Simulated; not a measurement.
Computed results, one entry a study.

**Glassy 71SiO2-29BaO (mol %) (65 atoms): geometry optimisation**

The cell holds 65 atoms: 17 Si, 7 Ba and 41 O. Its edges and angles: a = 10.034 Å, b = 10.034 Å, c = 10.034 Å, α = 90.0°, β = 90.0°, γ = 90.0°. 65 atoms (17 Si, 7 Ba, 41 O) placed at random at 3.34 g/cm^3, melted at 4000 K for 10 ps at fixed volume with the Morse and Coulomb pair potential with partial charges (Pedone, Malavasi, Menziani, Cormack and Segre, J. Phys. Chem. B 110, 11780 (2006)). Quenched from 4000 K to 300 K at 100 K/ps and fixed volume, held 10 ps at zero pressure.; then relaxed.

```
method                                           : Kohn-Sham DFT, PBE, PAW (set soft_1), plane waves
program                                          : unnamed code
settings of one run                              : cutoff 420 eV, 1×1×1 k-mesh, Gaussian occupations, smearing width 0.025 eV, threads 4, repeats 1×1×1, PAW set soft 1
cost                                             : 3 runs, 78 s in all on 4 threads of Arm Neoverse V2, shared host (the runs of this entry)
notes                                            : One k-point samples the zone, so gaps and level spacings can miss the band edges. Between filled and empty levels lie 3.99 eV (at Γ alone); a semilocal functional tends to put such gaps too low. In a disordered cell it changes from sample to sample, and tail or defect levels can set it. Spin–orbit coupling is left out, which matters for the levels of the heavy elements.
energy change in the relaxation                  : -103 meV/atom
r.m.s. displacement                              : 0.3155 Å
largest displacement                             : 0.8135 Å
free energy per atom                             : -1166.2018 eV/atom
pressure                                         : 1.424 GPa
r.m.s. force component                           : 0.01043 eV/Å
spacing of highest filled and lowest empty level : 3.988 eV
wall time of the 3 DFT runs                      : 78 s
```

Relaxation lowers the energy by 103 meV/atom and moves atoms by 0.32 Å r.m.s.; the r.m.s. force component goes from 1.3 to 0.010 eV/Å. From the first step to the last the energy fell by 6.693 eV, and the largest move was 0.81 Å (Ba24).

[Logs are printed without paths, hosts, clocks, repeated set-up lines and the standing remarks that a program may print on its own settings, such as how far it seeks lower states.]

[Hosts, paths, dates, database ids (printed as entryN), source tags and the programs' standing remarks are cut or masked in the printed files.]
